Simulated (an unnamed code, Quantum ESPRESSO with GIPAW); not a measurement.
# 19F and 17O NMR of KSO2F, calculated

Wanted: NMR shieldings and quadrupolar couplings for each site of KSO2F.

Program: Quantum ESPRESSO with GIPAW 8.0dev (patched build). Level of theory: DFT, PBEsol, plane-wave PAW (pslibrary 1.0.0 recipes), scalar-relativistic, GIPAW; a patched development version of the program. Results are calculated unless marked as measured.

## (1) Set-up

The structure is monoclinic, space group P2_1/m (No. 11). Conventional cell: a = 4.585 Å, b = 5.731 Å, c = 6.915 Å, α = 90.00°, β = 107.31°, γ = 90.00°. Nearest to K lie 3 F at 2.81 to 3.14 Å and 6 O at 2.82 to 2.92 Å. Nearest to S lie 2 O at 1.48 Å and 1 F at 1.78 Å. F has 2 S at 1.78 to 2.88 Å and 3 K at 2.81 to 3.14 Å nearest. Nearest to O lie 1 S at 1.48 Å and 3 K at 2.82 to 2.92 Å. Farther neighbours and most contacts between anions are not listed.

As a file:

```cif
data_structure
_symmetry_space_group_name_H-M 'P 1'
_symmetry_Int_Tables_number 1
_cell_length_a 4.5849
_cell_length_b 5.7312
_cell_length_c 6.9148
_cell_angle_alpha 90.000
_cell_angle_beta 107.308
_cell_angle_gamma 90.000
_cell_volume 173.47
loop_
_atom_site_label
_atom_site_type_symbol
_atom_site_fract_x
_atom_site_fract_y
_atom_site_fract_z
_atom_site_occupancy
K1 K 0.16062 0.25000 0.29285 1
K2 K 0.83938 0.75000 0.70715 1
S3 S 0.39940 0.25000 0.82248 1
S4 S 0.60060 0.75000 0.17752 1
F5 F 0.80614 0.25000 0.88468 1
F6 F 0.19386 0.75000 0.11532 1
O7 O 0.66674 0.53718 0.30471 1
O8 O 0.33326 0.03718 0.69529 1
O9 O 0.33326 0.46282 0.69529 1
O10 O 0.66674 0.96282 0.30471 1
```

The cell is an entry of the Crystallography Open Database; it need not be the form that is stable at ambient conditions.

This structure had its atoms and cell relaxed beforehand (DFT, PBEsol, plane-wave PAW, default files (PAW set soft_2), scalar-relativistic, the unnamed code), starting from the database entry, since shieldings follow bond lengths closely.

## (2) Ground state

GIPAW is a response on top of the ground state, so the wavefunctions come first. Their errors pass straight into the induced current, hence the tight threshold. No empty states are asked for: the response is solved without them. The mesh has a spacing of 0.37 Å⁻¹ at most. The PAW files were made with ld1.x from the pslibrary 1.0.0 recipes, with GIPAW reconstruction switched on (the recipe of F slightly mended, as the packaged one fails to give a sound file).

Contents of scf.in:

```
&control
  calculation = 'scf'
  prefix = 'x'
  outdir = './tmp/'
  pseudo_dir = './'
/
&system
  ibrav = 0
  nat = 10
  ntyp = 4
  ecutwfc = 55
  ecutrho = 330
  nbnd = 34
/
&electrons
  conv_thr = 1.0d-10
  mixing_beta = 0.7
  electron_maxstep = 100
/
ATOMIC_SPECIES
  K 39.098 K.pbesol-spn-kjpaw_psl.1.0.0-gipaw.UPF
  S 32.060 S.pbesol-n-kjpaw_psl.1.0.0-gipaw.UPF
  F 18.998 F.pbesol-n-kjpaw_psl.1.0.0-gipaw.UPF
  O 15.999 O.pbesol-n-kjpaw_psl.1.0.0-gipaw.UPF
CELL_PARAMETERS angstrom
  4.58489997 0.00000000 0.01036866
  0.00000000 5.73123517 -0.00000000
  -2.07211692 -0.00000000 6.59701611
ATOMIC_POSITIONS crystal
  K 0.16062012 0.25000000 0.29285387
  K 0.83937988 0.75000000 0.70714613
  S 0.39940156 0.25000000 0.82247644
  S 0.60059844 0.75000000 0.17752356
  F 0.80613751 0.25000000 0.88468470
  F 0.19386249 0.75000000 0.11531530
  O 0.66673557 0.53718340 0.30470860
  O 0.33326443 0.03718340 0.69529140
  O 0.33326443 0.46281660 0.69529140
  O 0.66673557 0.96281660 0.30470860
K_POINTS automatic
  4 3 3 1 1 1
```

Command:

```console
$ mpirun -np 4 pw.x -nk 4 -in scf.in > scf.out
```

What it wrote:

```text
using ibrav=0 with symmetry is DISCOURAGED, use correct ibrav instead

     bravais-lattice index     =            0
     lattice parameter (alat)  =       8.6642  a.u.
     unit-cell volume          =    1170.6596 (a.u.)^3
     number of atoms/cell      =           10
     number of atomic types    =            4
     number of electrons       =        68.00
     number of Kohn-Sham states=           34
     kinetic-energy cutoff     =      55.0000  Ry
     charge density cutoff     =     330.0000  Ry
     scf convergence threshold =      1.0E-10
     mixing beta               =       0.7000
     number of iterations used =            8  plain     mixing
     Exchange-correlation= SLA-PW-PSX-PSC
                           (   1   4  10   8   0   0   0)
[...]
K                 9.00    39.09800     K ( 1.00)
     S                 6.00    32.06000     S ( 1.00)
     F                 7.00    18.99800     F ( 1.00)
     O                 6.00    15.99900     O ( 1.00)

      4 Sym. Ops., with inversion, found ( 2 have fractional translation)
[...]
number of k points=    12
[...]
Dense  grid:   118451 G-vectors     FFT dimensions: (  54,  64,  75)

     Smooth grid:    64533 G-vectors     FFT dimensions: (  45,  54,  64)

     Check: negative core charge=   -0.000003

     Initial potential from superposition of free atoms

     starting charge      67.9628, renormalised to      68.0000
     Starting wfcs are   48 randomized atomic wfcs

     Self-consistent Calculation

     iteration #  1     ecut=    55.00 Ry     beta= 0.70
     Davidson diagonalization with overlap
     ethr =  1.00E-02,  avg # of iterations =  2.0

     total energy              =    -633.33513962 Ry
     estimated scf accuracy    <       2.77029012 Ry

     iteration #  2     ecut=    55.00 Ry     beta= 0.70
     Davidson diagonalization with overlap
     ethr =  4.07E-03,  avg # of iterations =  8.0

     total energy              =    -634.37651306 Ry
     estimated scf accuracy    <       6.45963993 Ry

     iteration #  3     ecut=    55.00 Ry     beta= 0.70
     Davidson diagonalization with overlap
     ethr =  4.07E-03,  avg # of iterations =  5.8

     total energy              =    -634.78849855 Ry
     estimated scf accuracy    <       0.76603987 Ry

[...]
total energy              =    -635.36063885 Ry
[...]
iteration # 32     ecut=    55.00 Ry     beta= 0.70
     Davidson diagonalization with overlap
     ethr =  1.84E-13,  avg # of iterations =  7.4

     total energy              =    -635.36063885 Ry
     estimated scf accuracy    <          1.3E-10 Ry

     iteration # 33     ecut=    55.00 Ry     beta= 0.70
     Davidson diagonalization with overlap
     ethr =  1.84E-13,  avg # of iterations =  1.0

     End of self-consistent calculation
     [one-electron energies left out]

!    total energy              =    -635.36063885 Ry
     total all-electron energy =     -4998.494356 Ry
     estimated scf accuracy    <          6.8E-11 Ry

     The total energy is the sum of the following terms:
     one-electron contribution =    -178.57178246 Ry
     hartree contribution      =     122.56255753 Ry
     xc contribution           =     -80.97557690 Ry
     ewald contribution        =    -242.73143429 Ry
     one-center paw contrib.   =    -255.64440273 Ry

     convergence has been achieved in  33 iterations
[...]
JOB DONE.
```

It took 1.7 min on 4 MPI ranks of Intel Xeon Platinum 8375C at 2.90GHz (Ice Lake), shared host; peak memory 1 GiB.

It converged in 33 cycles to an estimated accuracy of 7e-11 Ry, on 12 irreducible k-points.

## (3) Shieldings

The job finds the current that a weak uniform field induces (applied as a long wave, q_gipaw) and the field that this current makes at each nucleus. On atoms with p or d valence electrons much of the paramagnetic part arises close to the nucleus, where the PAW partial waves rebuild the true states. pawproj makes the reconstruction use the PAW data sets' own projectors.

Contents of nmr.in:

```
&inputgipaw
  job = 'nmr'
  prefix = 'x'
  tmp_dir = './tmp/'
  restart_mode = 'from_scratch'
  verbosity = 'low'
  q_gipaw = 0.01
  spline_ps = .true.
  conv_threshold = 1.0d-11
  use_nmr_macroscopic_shape = .false.
  pawproj(1) = .true.
  pawproj(2) = .true.
  pawproj(3) = .true.
  pawproj(4) = .true.
/
```

Command:

```console
$ mpirun -np 4 gipaw.x -in nmr.in > nmr.out
```

What it wrote:

```text
[banner, memory and clock lines left out]
[a note of our patched build left out]

     Parallelizing q-star over 1 images

     IMPORTANT: XC functional enforced from input :
     Exchange-correlation= PBESOL
                           (   1   4  10   8   0   0   0)
     Any further DFT definition will be discarded
     Please, verify this is what you really want

     Check: negative core charge=   -0.000003
[...]
projs nearly linearly dependent: l=0  n1,n2= 1, 2  s=  0.99583929
[...]
alpha_pv=     54.3856 eV

     spline_ps is .false., expect some extrapolation errors

     q-space interpolation up to    66.00 Rydberg

     GIPAW job: nmr
     NMR macroscopic correction: no
[...]
Computing the magnetic susceptibility     isolve=0    ethr=  0.1000E-10
     Starting from scratch
     k-point #    1 of    12      pool #  1    cpu time:       2.3
[...]
End of magnetic susceptibility calculation

     f-sum rule (1st term):
           -65.7778          0.0000         -0.0288
             0.0000        -65.7270          0.0000
            -0.0349          0.0000        -65.6887

     f-sum rule (2nd term):
            -1.7177          0.0000          0.0286
             0.0000         -1.7721          0.0000
             0.0350          0.0000         -1.8158

     f-sum rule (should be   -67.4958):
           -67.4955          0.0000         -0.0002
             0.0000        -67.4991          0.0000
             0.0002          0.0000        -67.5045

[... susceptibilities left out ...]
     Contributions to the NMR chemical shifts: -------------------------------

     Macroscopic shape contribution in ppm:                    0.00
             0.0000          0.0000          0.0000
             0.0000          0.0000          0.0000
             0.0000          0.0000          0.0000

     Core contribution in ppm:

     Atom  1  K   pos: (  0.028267  0.312505  0.421737)  core sigma:        1192.38
     Atom  2  K   pos: (  0.519788  0.937516  1.019378)  core sigma:        1192.38
     Atom  3  S   pos: (  0.027688  0.312505  1.184326)  core sigma:         978.84
     Atom  4  S   pos: (  0.520366  0.937516  0.256789)  core sigma:         978.84
     Atom  5  F   pos: (  0.406309  0.312505  1.274755)  core sigma:         305.83
     Atom  6  F   pos: (  0.141746  0.937516  0.166360)  core sigma:         305.83
     Atom  7  O   pos: (  0.529023  0.671490  0.439939)  core sigma:         270.50
     Atom  8  O   pos: (  0.019032  0.046480  1.001176)  core sigma:         270.50
     Atom  9  O   pos: (  0.019032  0.578530  1.001176)  core sigma:         270.50
     Atom 10  O   pos: (  0.529023  1.203541  0.439939)  core sigma:         270.50

     Bare contribution in ppm:

     Atom  1  K   pos: (  0.028267  0.312505  0.421737)  bare sigma:         123.90
[...]
Atom  2  K   pos: (  0.519788  0.937516  1.019378)  bare sigma:         123.90
[...]
Atom  3  S   pos: (  0.027688  0.312505  1.184326)  bare sigma:         -69.90
[...]
Atom  4  S   pos: (  0.520366  0.937516  0.256789)  bare sigma:         -69.90
[...]
Atom  5  F   pos: (  0.406309  0.312505  1.274755)  bare sigma:          40.46
[...]
Atom  6  F   pos: (  0.141746  0.937516  0.166360)  bare sigma:          40.46
[...]
Atom  7  O   pos: (  0.529023  0.671490  0.439939)  bare sigma:         -12.30
[...]
Atom  8  O   pos: (  0.019032  0.046480  1.001176)  bare sigma:         -12.30
[...]
Atom  9  O   pos: (  0.019032  0.578530  1.001176)  bare sigma:         -12.30
[...]
Atom 10  O   pos: (  0.529023  1.203541  0.439939)  bare sigma:         -12.30
[...]
Diamagnetic contribution in ppm:

     Atom  1  K   pos: (  0.028267  0.312505  0.421737)  dia sigma:          -3.51
[...]
Atom  2  K   pos: (  0.519788  0.937516  1.019378)  dia sigma:          -3.51
[...]
Atom  3  S   pos: (  0.027688  0.312505  1.184326)  dia sigma:          -5.73
[...]
Atom  4  S   pos: (  0.520366  0.937516  0.256789)  dia sigma:          -5.73
[...]
Atom  5  F   pos: (  0.406309  0.312505  1.274755)  dia sigma:          42.46
[...]
Atom  6  F   pos: (  0.141746  0.937516  0.166360)  dia sigma:          42.46
[...]
Atom  7  O   pos: (  0.529023  0.671490  0.439939)  dia sigma:          17.21
[...]
Atom  8  O   pos: (  0.019032  0.046480  1.001176)  dia sigma:          17.21
[...]
Atom  9  O   pos: (  0.019032  0.578530  1.001176)  dia sigma:          17.21
[...]
Atom 10  O   pos: (  0.529023  1.203541  0.439939)  dia sigma:          17.21
[...]
Paramagnetic contribution in ppm:

     Atom  1  K   pos: (  0.028267  0.312505  0.421737)  para sigma:        -218.49
[...]
Atom  2  K   pos: (  0.519788  0.937516  1.019378)  para sigma:        -218.49
[...]
Atom  3  S   pos: (  0.027688  0.312505  1.184326)  para sigma:       -1122.52
[...]
Atom  4  S   pos: (  0.520366  0.937516  0.256789)  para sigma:       -1122.52
[...]
Atom  5  F   pos: (  0.406309  0.312505  1.274755)  para sigma:         -31.23
[...]
Atom  6  F   pos: (  0.141746  0.937516  0.166360)  para sigma:         -31.23
[...]
Atom  7  O   pos: (  0.529023  0.671490  0.439939)  para sigma:         -99.00
[...]
Atom  8  O   pos: (  0.019032  0.046480  1.001176)  para sigma:         -99.00
[...]
Atom  9  O   pos: (  0.019032  0.578530  1.001176)  para sigma:         -99.00
[...]
Atom 10  O   pos: (  0.529023  1.203541  0.439939)  para sigma:         -99.00
[...]
Paramagnetic US occ-occ contribution in ppm:

     Atom  1  K   pos: (  0.028267  0.312505  0.421737)  para_oo sigma:          -0.23
[...]
Atom  2  K   pos: (  0.519788  0.937516  1.019378)  para_oo sigma:          -0.23
[...]
Atom  3  S   pos: (  0.027688  0.312505  1.184326)  para_oo sigma:          -3.75
[...]
Atom  4  S   pos: (  0.520366  0.937516  0.256789)  para_oo sigma:          -3.75
[...]
Atom  5  F   pos: (  0.406309  0.312505  1.274755)  para_oo sigma:          -0.28
[...]
Atom  6  F   pos: (  0.141746  0.937516  0.166360)  para_oo sigma:          -0.28
[...]
Atom  7  O   pos: (  0.529023  0.671490  0.439939)  para_oo sigma:          -2.78
[...]
Atom  8  O   pos: (  0.019032  0.046480  1.001176)  para_oo sigma:          -2.78
[...]
Atom  9  O   pos: (  0.019032  0.578530  1.001176)  para_oo sigma:          -2.78
[...]
Atom 10  O   pos: (  0.529023  1.203541  0.439939)  para_oo sigma:          -2.78
[...]
Paramagnetic US L_R Q_R contribution in ppm:

     Atom  1  K   pos: (  0.028267  0.312505  0.421737)  para_lq sigma:         106.58
[...]
Atom  2  K   pos: (  0.519788  0.937516  1.019378)  para_lq sigma:         106.58
[...]
Atom  3  S   pos: (  0.027688  0.312505  1.184326)  para_lq sigma:          53.63
[...]
Atom  4  S   pos: (  0.520366  0.937516  0.256789)  para_lq sigma:          53.63
[...]
Atom  5  F   pos: (  0.406309  0.312505  1.274755)  para_lq sigma:        -340.63
[...]
Atom  6  F   pos: (  0.141746  0.937516  0.166360)  para_lq sigma:        -340.63
[...]
Atom  7  O   pos: (  0.529023  0.671490  0.439939)  para_lq sigma:        -211.94
[...]
Atom  8  O   pos: (  0.019032  0.046480  1.001176)  para_lq sigma:        -211.94
[...]
Atom  9  O   pos: (  0.019032  0.578530  1.001176)  para_lq sigma:        -211.94
[...]
Atom 10  O   pos: (  0.529023  1.203541  0.439939)  para_lq sigma:        -211.94
[...]
Total NMR chemical shifts in ppm: ---------------------------------------
     (adopting the Simpson convention for anisotropy and asymmetry)-----------

     Atom  1  K   pos: (  0.028267  0.312505  0.421737)  Total sigma:        1200.64
          1190.0317          0.0000          4.7533
            -0.0000       1199.5964         -0.0000
             2.6565          0.0000       1212.2878

     K       1    anisotropy:     18.37    eta:    0.8298
[...]
Atom  2  K   pos: (  0.519788  0.937516  1.019378)  Total sigma:        1200.64
[... its tensor is left out ...]
     Atom  3  S   pos: (  0.027688  0.312505  1.184326)  Total sigma:        -169.43
          -122.7219         -0.0000          6.6773
            -0.0000       -359.0350          0.0000
            26.3128          0.0000        -26.5228

     S       3    anisotropy:   -284.41    eta:    0.5364
[...]
Atom  4  S   pos: (  0.520366  0.937516  0.256789)  Total sigma:        -169.43
[... its tensor is left out ...]
     Atom  5  F   pos: (  0.406309  0.312505  1.274755)  Total sigma:          16.61
           295.6119         -0.0000         64.2469
            -0.0000       -114.6479         -0.0000
            64.5921         -0.0000       -131.1448

     F       5    anisotropy:    432.78    eta:    0.0901
[...]
Atom  6  F   pos: (  0.141746  0.937516  0.166360)  Total sigma:          16.61
[... its tensor is left out ...]
     Atom  7  O   pos: (  0.529023  0.671490  0.439939)  Total sigma:         -38.31
            43.8375         62.2486         21.7965
            58.9855       -111.7997        -78.1253
            39.3300        -68.6401        -46.9659

     O       7    anisotropy:   -212.50    eta:    0.4582
[...]
Atom  8  O   pos: (  0.019032  0.046480  1.001176)  Total sigma:         -38.31
[... its tensor is left out ...]
     Atom  9  O   pos: (  0.019032  0.578530  1.001176)  Total sigma:         -38.31
[... its tensor is left out ...]
     Atom 10  O   pos: (  0.529023  1.203541  0.439939)  Total sigma:         -38.31
[... its tensor is left out ...]
```

Wall time 7 min (4 MPI ranks); peak memory 0.63 GiB; 28 min of CPU time.

The f-sum rule is met to 0.0087 of 67.5 (0.01 %). Converged shieldings require that this miss be small, but a small miss does not prove them.

From the symmetric part of each tensor, with principal values σ11 ≤ σ22 ≤ σ33: σ_iso is their mean, the span is σ33 − σ11 and the skew 3(σ_iso − σ22)/span. (gipaw.x prints an anisotropy in another convention.)

| site | atom no. | atoms in cell | σ_iso (ppm) | span (ppm) | skew |
| --- | --- | --- | --- | --- | --- |
| K | 1 | 2 | 1200.6 | 23.5 | 0.13 |
| S | 3 | 2 | -169.4 | 335.3 | -0.39 |
| F | 5 | 2 | 16.6 | 445.8 | 0.88 |
| O | 7 | 4 | -38.3 | 245.0 | -0.47 |

The macroscopic shape term is switched off. For a spherical sample the valence susceptibility of this run would add about 7 ppm to every site, a rough estimate, since the susceptibility converges slowly and lacks part of the PAW terms. Differences within the crystal don't depend on it, but shieldings of different compounds can't be compared to better than a few ppm without it.

In this run the largest span is that of F (site symmetry m), with principal values -140.7, -114.6 and 305.1 ppm. On F the most shielded direction lies 5° off its short bond to S: a field along the bond can't mix the bonding orbital with those across it, so the paramagnetic term is smallest there.

How the isotropic values are made up (ppm). The core part is that of the free atom's core; bare is the current of the smooth valence states; the last two are what the PAW spheres add to the diamagnetic and the paramagnetic current:

| site | core | bare | reconstruction, dia | reconstruction, para |
| --- | --- | --- | --- | --- |
| K | 1192.4 | 123.9 | -3.5 | -112.1 |
| S | 978.8 | -69.9 | -5.7 | -1072.6 |
| F | 305.8 | 40.5 | 42.5 | -372.1 |
| O | 270.5 | -12.3 | 17.2 | -313.7 |

[end of part 1 of 2]

[Banner, clock, file and message-heading lines were taken out of the pw.x and gipaw.x logs.]

[Logs are printed without paths, hosts, clocks, repeated set-up lines and the standing remarks that a program may print on its own settings, such as how far it seeks lower states.]

[Hosts, paths, dates, database ids (printed as entryN), source tags and the programs' standing remarks are cut or masked in the printed files.]

[Where no reference line passes its bar on scatter, no shift is given, so a measured shift of this compound may stand uncompared.]
